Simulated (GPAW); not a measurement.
Two runs for the O K edge of atom 3 in BaO (P6_3/mmc). Run A: GPAW, LDA, full core hole (charged cell), 12-atom cell with 6.6 Å between holes, 4×4×3 k points, dipole transitions, Gaussian full width 0.9 eV up to 4 eV, rising linearly to 3.5 eV at 25 eV. Run B differs in one choice.

Energy from the lowest empty level; intensity scaled to a mean of 1 over the first 20 eV:

| E (eV) | A | B |
| --- | --- | --- |
| -2.0 | 0.00 | 0.00 |
| -1.0 | 0.00 | 0.00 |
| 0.0 | 0.03 | 0.00 |
| 1.0 | 0.51 | 0.53 |
| 2.0 | 1.75 | 1.95 |
| 3.0 | 1.61 | 1.42 |
| 4.0 | 1.73 | 1.72 |
| 5.0 | 1.67 | 1.54 |
| 6.0 | 1.12 | 1.01 |
| 7.0 | 0.78 | 0.86 |
| 8.0 | 0.54 | 0.37 |
| 9.0 | 0.75 | 0.85 |
| 10.0 | 0.90 | 0.90 |
| 11.0 | 0.93 | 1.00 |
| 12.0 | 0.86 | 0.83 |
| 13.0 | 0.95 | 0.82 |
| 14.0 | 1.09 | 1.44 |
| 15.0 | 0.97 | 0.78 |
| 16.0 | 0.91 | 0.91 |
| 17.0 | 0.91 | 1.10 |
| 18.0 | 0.77 | 0.66 |
| 19.0 | 0.73 | 0.54 |
| 20.0 | 0.89 | 0.90 |
| 21.0 | 1.03 | 1.23 |
| 22.0 | 1.02 | 1.18 |
| 23.0 | 0.89 | 0.79 |
| 24.0 | 0.77 | 0.77 |
| 25.0 | 0.72 | 0.72 |
| 26.0 | 0.71 | 0.71 |
| 27.0 | 0.73 | 0.67 |
| 28.0 | 0.77 | 0.83 |
| 29.0 | 0.79 | 0.85 |
| 30.0 | 0.77 | 0.85 |

What was changed?
a) the k mesh of the spectrum
b) the volume of the cell
c) the broadening
d) the size of the supercell

(c): run B changes the broadening from Gaussian full width 0.9 eV up to 4 eV, rising linearly to 3.5 eV at 25 eV to Gaussian full width 0.5 eV up to 4 eV, rising linearly to 1.5 eV at 25 eV. Against the first run the r.m.s. difference is 14 %. The highest intensity below 16 eV goes from 2.4 eV (1.96) to 2.5 eV (2.27). Other settings could leave a like mark; this is the one that was changed.

What the underlying runs cost (GPAW, LDA, BaO, cutoff 500 eV), all on 4 MPI ranks of Arm Neoverse V2, shared host:

| run | atoms | k-mesh | spectrum's k-mesh | empty bands | core hole | runs | wall time |
| --- | --- | --- | --- | --- | --- | --- | --- |
| SCF | 4 | 8×8×4 | – | – | – | 1 | 17 s |
| core-level spectrum | 12 | 3×3×3 | 4×4×3 | 153 | FCH | 2 | 5.3 to 5.4 min each |

[Hosts, paths, dates, database ids (printed as entryN), source tags and the programs' standing remarks are cut or masked in the printed files.]

[Lists of maxima count a maximum above −3 eV only where it reaches 4 % of the highest in the window and stands out from its surroundings by 2 % of it (1.5 % where it reaches 55 %); shoulders and weaker maxima are passed over, and of the rest the first, up to two pre-edge ones and the few strongest are named.]
